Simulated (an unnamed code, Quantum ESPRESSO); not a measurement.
# Mode couplings of SrBi3 (Pm-3m) in a second program

Wanted: phonons, linewidths and couplings of SrBi3 (Pm-3m) from a second program.

Method: DFT PBEsol, scalar-relativistic, plane waves, PAW, in the first sound run; inputs show where later runs differ, in the unnamed code and Quantum ESPRESSO 7.5.

### Step 1. Set-up

The structure is cubic, space group Pm-3m (No. 221). Conventional cell: a = 5.052 Å, b = 5.052 Å, c = 5.052 Å, α = 90.00°, β = 90.00°, γ = 90.00°. Nearest to Sr lie 12 Bi at 3.57 Å. Nearest to Bi lie 8 Bi at 3.57 Å and 4 Sr at 3.57 Å. Farther neighbours are not listed.

### Step 2. Relaxing cell and atoms

The structure is brought to rest under this functional.

Input file input.yaml:

```yaml
crystal:
  lattice:
    - [5.05221907, 0.0, 0.0]
    - [0.0, 5.05221907, 0.0]
    - [0.0, 0.0, 5.05221907]
  atoms:
    - { symbol: Sr, position: [0.0, 0.0, 0.0] }
    - { symbol: Bi, position: [0.5, 0.5, 0.0] }
    - { symbol: Bi, position: [0.5, 0.0, 0.5] }
    - { symbol: Bi, position: [0.0, 0.5, 0.5] }
kpoints:
  mp_grid: { grid: [6, 6, 6] }
hamiltonian:
  xc: pbesol
scf:
  occupations: { method: gaussian, width: 0.1 }
output:
  forces: true
  stress: true
  eigenvalues: true
relax:
  adjacent_minimum: "off"
  f_tol: 0.005
  max_steps: 80
  cell: { stress_tol: 0.05 }
```

Run with:

```sh
$ dft run input.yaml --threads 8 --pin off --max-ram 16384MiB --backend cpu --events-out ev --progress --plain --runs-dir out
```

Numbers of over 12 decimals in the logs are rounded to 6 here.

Output:

```text
[the first part of the log is left out]
  E_aug_tail   = -0.001385  (compensation charges beyond the density's cutoff)
  E_ewald      = -5070.281838
  E_core_change = 0.403604  (= ΣΔE_core)
  E_smearing   = -0.010351  (= −TS)
  E_closure    = 0.000000  (closes the sum)
  Σ components = -40220.221663   (vs F -40220.221663, Δ=0.00e0)
--- Forces (eV/Å), atoms counted from 1 ---
  atom   1  Sr    -0.00000000     0.00000000    -0.00000000
  atom   2  Bi     0.00000000    -0.00000000     0.00000000
  atom   3  Bi     0.00000000    -0.00000000     0.00000000
  atom   4  Bi    -0.00000000    -0.00000000     0.00000000
  max |Σ_I F_I| component: 9.51e-29 eV/Å
--- Stress (GPa, compression-positive) ---
       -0.024768       0.000000       0.000000
        0.000000      -0.024768      -0.000000
        0.000000      -0.000000      -0.024768
  P = ⅓ Tr σ = -0.0248 GPa (-0.248 kbar)
--- Band table (eV; the first three rows and the last of 20) ---
  k-point 0: bands = ["-24.3482", "-11.6111", "-11.6111", "-11.6111", "-11.6047", "-11.5036", "-11.5036", "-11.4789", "-11.4789", "-11.4751", "-11.4751", "-11.4751", "-11.3949", "-11.3949", "-11.3949", "-11.3815", "-6.4385", "-6.4385", "-6.4385", "-1.6336", "1.6817", "1.6817", "7.6708", "7.6708", "7.6708", "11.5963", "11.5963", "11.5963", "12.6343", "13.2099", "13.2099", "13.8805", "13.8805"]
  k-point 1: bands = ["-24.3480", "-11.6096", "-11.5976", "-11.5976", "-11.5975", "-11.5033", "-11.4963", "-11.4854", "-11.4785", "-11.4767", "-11.4762", "-11.4762", "-11.4095", "-11.4095", "-11.3949", "-11.3882", "-6.4544", "-6.4344", "-6.4344", "-1.4759", "1.3726", "1.7107", "7.7764", "7.7764", "7.9473", "10.6678", "11.1177", "11.1177", "12.7405", "13.2566", "13.7336", "13.7336", "13.7781"]
  k-point 2: bands = ["-24.3475", "-11.6064", "-11.5795", "-11.5606", "-11.5606", "-11.5073", "-11.4975", "-11.4813", "-11.4799", "-11.4799", "-11.4799", "-11.4744", "-11.4473", "-11.4473", "-11.4056", "-11.3949", "-6.4855", "-6.4261", "-6.4261", "-1.0433", "0.6710", "1.7710", "8.0289", "8.0289", "8.6388", "9.7281", "10.4366", "10.4366", "11.4801", "13.1936", "13.1936", "14.0413", "14.2057"]
  k-point 19: bands = ["-24.3462", "-11.5649", "-11.5649", "-11.5649", "-11.5381", "-11.5381", "-11.5381", "-11.5296", "-11.4835", "-11.4835", "-11.4835", "-11.4573", "-11.4573", "-11.3942", "-11.3942", "-11.3942", "-6.4668", "-6.4668", "-6.4668", "0.5404", "0.5404", "0.5404", "5.9802", "7.3862", "7.3862", "7.3862", "12.5574", "14.6651", "14.6651", "14.6651", "14.7361", "14.7361", "15.1592"]
--- Relaxed structure (3 steps of the walk, 3 accepted, 1 SCFs on fresh bases) ---
  F+E_penalty+E_count = -40220.22166264 eV   max|allowed force component| = 3.093e-29 eV/Å   (the final SCF, on the basis selected at the relaxed cell)
  cell:  # Å, volume = 123.7754 Å³
    - [4.983618, 0, 0]
    - [0, 4.983618, 0.0]
    - [0, 0.0, 4.983618]
  atoms:
    - { symbol: Sr, position: [0, 0, 0] }
    - { symbol: Bi, position: [0.5, 0.5, 0] }
    - { symbol: Bi, position: [0.5, 0, 0.5] }
    - { symbol: Bi, position: [0, 0.5, 0.5] }
```

Run time: 3.3 s. Hardware: 8 threads of Arm Neoverse V1, shared host; peak memory 0.57 GiB.

Step by step:

| step | energy less that of the first step (eV) | largest force component (eV/Å) | pressure (GPa) | volume (Å³) |
| --- | --- | --- | --- | --- |
| 1 | 0.0000 | 0.0000 | -1.79 | 128.96 |
| 2 | -0.0303 | 0.0000 | 0.37 | 122.77 |
| 3 | -0.0312 | 0.0000 | -0.03 | 123.78 |
| 4 | -0.0305 | 0.0000 | -0.02 | 123.78 |

The log counts 1 steps on a newly chosen plane-wave basis, not all of them marked here; energy and pressure can jump at such steps.

| conventional cell, symmetrised | before | after | change |
| --- | --- | --- | --- |
| a (Å) | 5.052 | 4.984 | -1.4 % |
| b (Å) | 5.052 | 4.984 | -1.4 % |
| c (Å) | 5.052 | 4.984 | -1.4 % |
| volume (Å³/atom) | 32.24 | 30.94 | -4.0 % |

This step gave:

| Item | Value |
| --- | --- |
| pressure | -0.02477 GPa |
| volume per atom | 30.94 Å³ |
| metallic on mesh | yes |
| gap on the k-mesh | 0 eV |

The largest force is now zero by symmetry and the largest stress component 0.025 GPa, small enough for phonons.

### Step 3. Deformation potentials: PseudoDojo files, cutoff 925.187 eV, Fermi–Dirac smearing of 0.1 eV

The exported deformation potentials allow the same Gaussian double-delta sums that other programs print.

This step: DFT PBEsol, scalar-relativistic, plane waves, PseudoDojo norm-conserving pseudopotentials (unnamed code).

Input file input.yaml:

```yaml
crystal:
  lattice:
    - [4.9836177639, 0.0, 0.0]
    - [0.0, 4.9836177639, 0.0]
    - [0.0, 0.0, 4.9836177639]
  atoms:
    - { symbol: Sr, position: [0.0, 0.0, 0.0] }
    - { symbol: Bi, position: [0.5, 0.5, 0.0] }
    - { symbol: Bi, position: [0.5, 0.0, 0.5] }
    - { symbol: Bi, position: [0.0, 0.5, 0.5] }
kpoints:
  mp_grid: { grid: [4, 4, 4] }
hamiltonian:
  xc: pbesol
  pseudopotentials: { kind: nc, accuracy: standard }
scf:
  occupations: { method: fermi_dirac, width: 0.1 }
  n_extra_bands: 22
output:
  eigenvalues: true
basis:
  ecutwfc: 925.187
phonons:
  method: dfpt
  qmesh: [2, 2, 2]
  temperatures: { t_max: 1000, t_step: 50 }
  qpath:
    path:
      - [[0.0, 0.0, 0.0], [0.0, 0.5, 0.0], [0.5, 0.5, 0.0], [0.0, 0.0, 0.0], [0.5, 0.5, 0.5], [0.0, 0.5, 0.0]]
      - [[0.5, 0.5, 0.5], [0.5, 0.5, 0.0]]
    npoints: 10
  electron_phonon_deformation_potentials: { window_half_width: 2.5 }
```

Output:

```text
Warning: basis.ecutwfc = 925.187 eV is below the records' recommended 925.187132 eV, and the density's cutoff is lower with it unless basis.ecutrho_ratio is high enough to keep the records' density cutoff: compare with a run at a higher cutoff
[...]
Crystal: 4 atoms, lattice volume = 123.775 Å³
Basis set: ecut = 925.187 eV, 7881 PW (Γ), exchange–correlation on 100×100×100 points (8 copies of the dense FFT grid, shifted against one another)
Bands: 50, of which v1, the nominal top of the filled ones, is band 28 counted from 1 (27 counted from 0)
Symmetry: 48 space group operations
k-points: 10 of 64
[...]
SCF iter   1: F=—  HF=-7602.364414 eV  |F-HF|=—  |Δ(HF+E_count)|=         —  Δρ=3.39e-2  dr2=5.06e0  ethr=3.10e-3  ⟨swp⟩=7.7  Hψ=2868  notcnv=0  defer=63
[...]
SCF iter  10: F=-7600.688654 eV  HF=-7600.688654 eV  |F-HF|=0.00e0  |Δ(HF+E_count)|=  9.09e-13  Δρ=9.43e-9  dr2=7.19e-14  ethr=1.00e-12  ⟨swp⟩=17.6  Hψ=3821  notcnv=0
SCF 1 converged in 10 iterations: F = -7600.688654 eV  dr2 = 7.19e-14
phonons: the bands overlap, so this run is a metal and interpolates without the dipole-dipole term. If the crystal is really an insulator or semiconductor, its LO-TO splitting is missing
NSCF: frozen V_eff on 10 k-points
[...]
DFPT response loops at q = (0, 0, 0) (fractional): preconditioner auto → Kerker (q_TF=auto, 2.383 Å⁻¹) (partly filled bands, converged f_vac=0.000); β = 1.00, the filter's whole step (`scf.mixing.beta` (0.50) is not read by the response loops under this deck's `scf.mixing.preconditioner`; to damp them name `kerker` or `kerker_dos`, under which they read `scf.mixing.beta`, and type it under 1.00, their step now; both keys bind the ground state too); Anderson in place of MSR1; while a model of the screening serves, it and β = 1 on shorter waves in the place of filter and β
[...]
SCF converged after 10 iterations
Free energy (F): -7600.688654 eV
[...]
Internal energy: -7600.650269 eV  (E = F + TS)
E sigma→0 (E₀):  -7600.669461 eV
Entropy (-TS):   -0.038385 eV (-9.596 meV/atom)
Fermi energy:    11.246487 eV
[...]
--- Band table (eV; the first three rows and the last of 10) ---
  k-point 0: bands = [... 24 lower, 7.8255, 11.7626, 11.7626, 11.7626, 12.7902, 13.3801, 13.3801, 14.0505, ... 18 higher]
  k-point 1: bands = [... 24 lower, 8.4111, 10.3056, 10.9209, 10.9209, 12.2926, 13.6005, 13.6005, 13.9855, ... 18 higher]
  k-point 2: bands = [... 24 lower, 9.3946, 9.5591, 10.2956, 10.2956, 10.7658, 13.1005, 13.1005, 14.2745, ... 18 higher]
  k-point 9: bands = [... 24 lower, 7.5527, 7.5527, 12.7284, 14.8276, 14.8276, 14.8276, 14.8715, 14.8715, ... 18 higher]
--- Phonons (Γ-DFPT): 3 representative perturbations + reference (Σ response iterations 15) ---
  ASR residual: 3.996e-5 → 0.000e0 eV/Å²; symmetrization residual: 8.212e-8 eV/Å²
  ASR residual per site (eV/Å²): 4.00e-5 1.29e-5 1.29e-5 1.29e-5
  Γ frequencies (cm⁻¹): 0.00 0.00 0.00 63.95 63.95 63.95 68.84 68.84 68.84 118.54 118.54 118.54
--- Phonons (arbitrary-q DFPT): 4 irreducible q on the 2×2×2 mesh ---
  q = [0.0000, 0.0000, 0.0000] (star 1, of the zone-centre solve; hermiticity 4.49e-8, symmetrization 3.83e-14): -0.00 0.00 0.00 63.95 63.95 63.95 68.84 68.84 68.84 118.54 118.54 118.54
  q = [0.0000, 0.0000, -0.5000] (star 3, 7 solved perturbations in 90 linear systems a pass and spin channel, the states on 18 of 64 k-point pairs; hermiticity 2.62e-12, symmetrization 8.58e-13): 39.85 39.85 52.45 52.45 53.28 71.12 71.12 74.43 74.98 91.58 111.34 111.34
[...]
sum rule: each row above includes the acoustic sum rule's correction from the zone centre's row sums; it moved no ω² by more than (0.35 cm⁻¹)²
  mesh force constants: q→R imaginary residual 2.16e-17; ASR residual 3.996e-5 → 0.000e0 eV/Å²; symmetrization residual 3.109e-15 eV/Å²
  interpolated dispersion: 62 rows × 12 modes
  density of states and harmonic sums: on the 14×14×14 q-mesh, interpolated from the force constants of a 2×2×2 supercell (no non-analytic term)
  largest difference from the sums on the solved wave vectors: F 1.18e-1 eV, S 1.50e-4 and C_V 3.22e-5 eV/K
  zero-point energy: 0.051816 eV/cell   skipped modes (ω ≤ 0): 3   left out of the sums: 9.11e-5 of the cell's modes: C_V's classical limit lies that fraction below 3 k_B per atom; for a crystal, a wire or a layer, F and S can be off by more, and a phonons.interpolated_qmesh denser along its periods is the remedy for the sampling
Electron–phonon deformation potentials of 4 wavevectors written to <dir>
```

Elapsed: 97 s, on 8 threads; peak memory 3.7 GiB; 11 min of CPU time.

The column dr2 measures how far the density is from self-consistency, as an energy; F and HF (Harris–Foulkes) agree once it is small.

This step gave:

```yaml
zero_point_energy: 0.05182 eV/cell
share_of_imaginary_modes_in_the_plain_interpolation_between_solved_wavevectors: 0
highest_frequency_solved_or_plainly_interpolated: 118.5 cm⁻¹
debye_temperature_second_moment: 139 K
```

Allen's double-delta sum on the run's k mesh, delta = exp(-(x/sigma)^2)/(sigma sqrt(pi)); at the zone centre the sum is no linewidth. Double-delta sums, the first 40 of 48 rows:

| q1 | q2 | q3 | star | mode | omega (meV) | lambda_q, sigma 0.05 eV | lambda_q, sigma 0.1 eV | lambda_q, sigma 0.2 eV | lambda_q, sigma 0.3 eV | lambda_q, sigma 0.4 eV | half width at sigma 0.2 (meV) | <D²> at sigma 0.2 ((eV/Å)²) | nesting at sigma 0.2 (1/eV²) |
| --- | --- | --- | --- | --- | --- | --- | --- | --- | --- | --- | --- | --- | --- |
| 0 | 0 | 0 | 1 | 1 | -1.38e-7 | - | - | - | - | - | 6.44e-6 | 3.15e-4 | 1.114 |
| 0 | 0 | 0 | 1 | 2 | 1.30e-7 | - | - | - | - | - | 6.44e-6 | 3.15e-4 | 1.114 |
| 0 | 0 | 0 | 1 | 3 | 2.34e-7 | - | - | - | - | - | 6.44e-6 | 3.15e-4 | 1.114 |
| 0 | 0 | 0 | 1 | 4 | 7.929 | 2.07e-12 | 3.78e-4 | 0.04042 | 0.06829 | 0.06677 | 0.00393 | 0.192 | 1.114 |
| 0 | 0 | 0 | 1 | 5 | 7.929 | 2.07e-12 | 3.78e-4 | 0.04042 | 0.06829 | 0.06677 | 0.00393 | 0.192 | 1.114 |
| 0 | 0 | 0 | 1 | 6 | 7.929 | 2.07e-12 | 3.78e-4 | 0.04042 | 0.06829 | 0.06677 | 0.00393 | 0.192 | 1.114 |
| 0 | 0 | 0 | 1 | 7 | 8.535 | 8.18e-14 | 1.50e-5 | 0.0016 | 0.002785 | 0.004069 | 1.80e-4 | 0.008808 | 1.114 |
| 0 | 0 | 0 | 1 | 8 | 8.535 | 8.18e-14 | 1.50e-5 | 0.0016 | 0.002785 | 0.004069 | 1.80e-4 | 0.008808 | 1.114 |
| 0 | 0 | 0 | 1 | 9 | 8.535 | 8.18e-14 | 1.50e-5 | 0.0016 | 0.002785 | 0.004069 | 1.80e-4 | 0.008808 | 1.114 |
| 0 | 0 | 0 | 1 | 10 | 14.7 | 9.77e-14 | 1.79e-5 | 0.001912 | 0.003257 | 0.003394 | 6.39e-4 | 0.03121 | 1.114 |
| 0 | 0 | 0 | 1 | 11 | 14.7 | 9.77e-14 | 1.79e-5 | 0.001912 | 0.003257 | 0.003394 | 6.39e-4 | 0.03121 | 1.114 |
| 0 | 0 | 0 | 1 | 12 | 14.7 | 9.77e-14 | 1.79e-5 | 0.001912 | 0.003257 | 0.003394 | 6.39e-4 | 0.03121 | 1.114 |
| 0 | 0 | -0.5 | 3 | 1 | 4.941 | 8.64e-14 | 1.58e-5 | 0.001973 | 0.01394 | 0.03271 | 7.45e-5 | 0.005477 | 0.7401 |
| 0 | 0 | -0.5 | 3 | 2 | 4.941 | 8.64e-14 | 1.58e-5 | 0.001973 | 0.01394 | 0.03271 | 7.45e-5 | 0.005477 | 0.7401 |
| 0 | 0 | -0.5 | 3 | 3 | 6.504 | 7.52e-13 | 1.38e-4 | 0.01475 | 0.02672 | 0.02862 | 9.65e-4 | 0.07095 | 0.7401 |
| 0 | 0 | -0.5 | 3 | 4 | 6.504 | 7.52e-13 | 1.38e-4 | 0.01475 | 0.02672 | 0.02862 | 9.65e-4 | 0.07095 | 0.7401 |
| 0 | 0 | -0.5 | 3 | 5 | 6.605 | 0.5838 | 0.2922 | 0.175 | 0.1653 | 0.1553 | 0.01181 | 0.868 | 0.7401 |
| 0 | 0 | -0.5 | 3 | 6 | 8.818 | 7.09e-13 | 1.30e-4 | 0.01417 | 0.03093 | 0.04541 | 0.001704 | 0.1253 | 0.7401 |
| 0 | 0 | -0.5 | 3 | 7 | 8.818 | 7.09e-13 | 1.30e-4 | 0.01417 | 0.03093 | 0.04541 | 0.001704 | 0.1253 | 0.7401 |
| 0 | 0 | -0.5 | 3 | 8 | 9.228 | 0.5626 | 0.2812 | 0.1229 | 0.05895 | 0.03933 | 0.01618 | 1.19 | 0.7401 |
| 0 | 0 | -0.5 | 3 | 9 | 9.296 | 0.1869 | 0.09344 | 0.04334 | 0.04827 | 0.06157 | 0.005793 | 0.4259 | 0.7401 |
| 0 | 0 | -0.5 | 3 | 10 | 11.35 | 0.05943 | 0.02989 | 0.03381 | 0.06034 | 0.07694 | 0.006743 | 0.4957 | 0.7401 |
| 0 | 0 | -0.5 | 3 | 11 | 13.8 | 3.41e-13 | 6.24e-5 | 0.006705 | 0.0137 | 0.01737 | 0.001976 | 0.1453 | 0.7401 |
| 0 | 0 | -0.5 | 3 | 12 | 13.8 | 3.41e-13 | 6.24e-5 | 0.006705 | 0.0137 | 0.01737 | 0.001976 | 0.1453 | 0.7401 |
| 0 | -0.5 | -0.5 | 3 | 1 | 2.858 | 2.41e-13 | 4.41e-5 | 0.009674 | 0.1177 | 0.2685 | 1.22e-4 | 0.01795 | 0.3704 |
| 0 | -0.5 | -0.5 | 3 | 2 | 5.856 | 0.7477 | 0.3737 | 0.1624 | 0.08102 | 0.06137 | 0.008616 | 1.266 | 0.3704 |
| 0 | -0.5 | -0.5 | 3 | 3 | 5.856 | 0.7477 | 0.3737 | 0.1624 | 0.08102 | 0.06137 | 0.008616 | 1.266 | 0.3704 |
| 0 | -0.5 | -0.5 | 3 | 4 | 6.8 | 1.38e-21 | 7.62e-16 | 3.89e-4 | 0.02008 | 0.04038 | 2.78e-5 | 0.004084 | 0.3704 |
| 0 | -0.5 | -0.5 | 3 | 5 | 7.724 | 2.81e-24 | 9.20e-14 | 0.001049 | 0.018 | 0.03203 | 9.68e-5 | 0.01422 | 0.3704 |
| 0 | -0.5 | -0.5 | 3 | 6 | 7.724 | 2.81e-24 | 9.20e-14 | 0.001049 | 0.018 | 0.03203 | 9.68e-5 | 0.01422 | 0.3704 |
| 0 | -0.5 | -0.5 | 3 | 7 | 7.882 | 7.35e-13 | 1.35e-4 | 0.01454 | 0.03267 | 0.04009 | 0.001397 | 0.2052 | 0.3704 |
| 0 | -0.5 | -0.5 | 3 | 8 | 9.704 | 0.01872 | 0.009359 | 0.006337 | 0.02317 | 0.04986 | 9.23e-4 | 0.1356 | 0.3704 |
| 0 | -0.5 | -0.5 | 3 | 9 | 9.994 | 0.3779 | 0.1889 | 0.0842 | 0.05537 | 0.05708 | 0.01301 | 1.911 | 0.3704 |
| 0 | -0.5 | -0.5 | 3 | 10 | 11.1 | 4.05e-25 | 4.19e-21 | 4.01e-7 | 2.13e-4 | 0.002775 | 7.63e-8 | 1.12e-5 | 0.3704 |
| 0 | -0.5 | -0.5 | 3 | 11 | 14.59 | 0.08746 | 0.04373 | 0.02035 | 0.0121 | 0.0103 | 0.006702 | 0.9844 | 0.3704 |
| 0 | -0.5 | -0.5 | 3 | 12 | 14.59 | 0.08746 | 0.04373 | 0.02035 | 0.0121 | 0.0103 | 0.006702 | 0.9844 | 0.3704 |
| -0.5 | -0.5 | -0.5 | 1 | 1 | 3.962 | 6.39e-58 | 5.07e-14 | 0.001258 | 0.05364 | 0.1338 | 3.05e-5 | 0.3681 | 0.004513 |
| -0.5 | -0.5 | -0.5 | 1 | 2 | 3.962 | 6.39e-58 | 5.07e-14 | 0.001258 | 0.05364 | 0.1338 | 3.05e-5 | 0.3681 | 0.004513 |
| -0.5 | -0.5 | -0.5 | 1 | 3 | 5.276 | 3.01e-69 | 8.73e-17 | 2.46e-4 | 0.01618 | 0.04954 | 1.06e-5 | 0.1276 | 0.004513 |
| -0.5 | -0.5 | -0.5 | 1 | 4 | 5.276 | 3.01e-69 | 8.73e-17 | 2.46e-4 | 0.01618 | 0.04954 | 1.06e-5 | 0.1276 | 0.004513 |

Mean over the q mesh without its centre; few wavevectors enter, so none of the widths can be taken as converged. Coupling constant λ, lambda against Gaussian width:

| Gaussian width (eV) | coupling constant λ, lambda |
| --- | --- |
| 0.050 | 1.48 |
| 0.100 | 0.742 |
| 0.200 | 0.401 |
| 0.300 | 0.446 |
| 0.400 | 0.608 |

Among the solved wavevectors the lowest mode, translations apart, is 23.1 cm⁻¹, so these are real on this k mesh.

[end of part 1 of 3]

[Logs are printed without paths, hosts, clocks, repeated set-up lines and the standing remarks that a program may print on its own settings, such as how far it seeks lower states.]

[Hosts, paths, dates, database ids (printed as entryN), source tags and the programs' standing remarks are cut or masked in the printed files.]
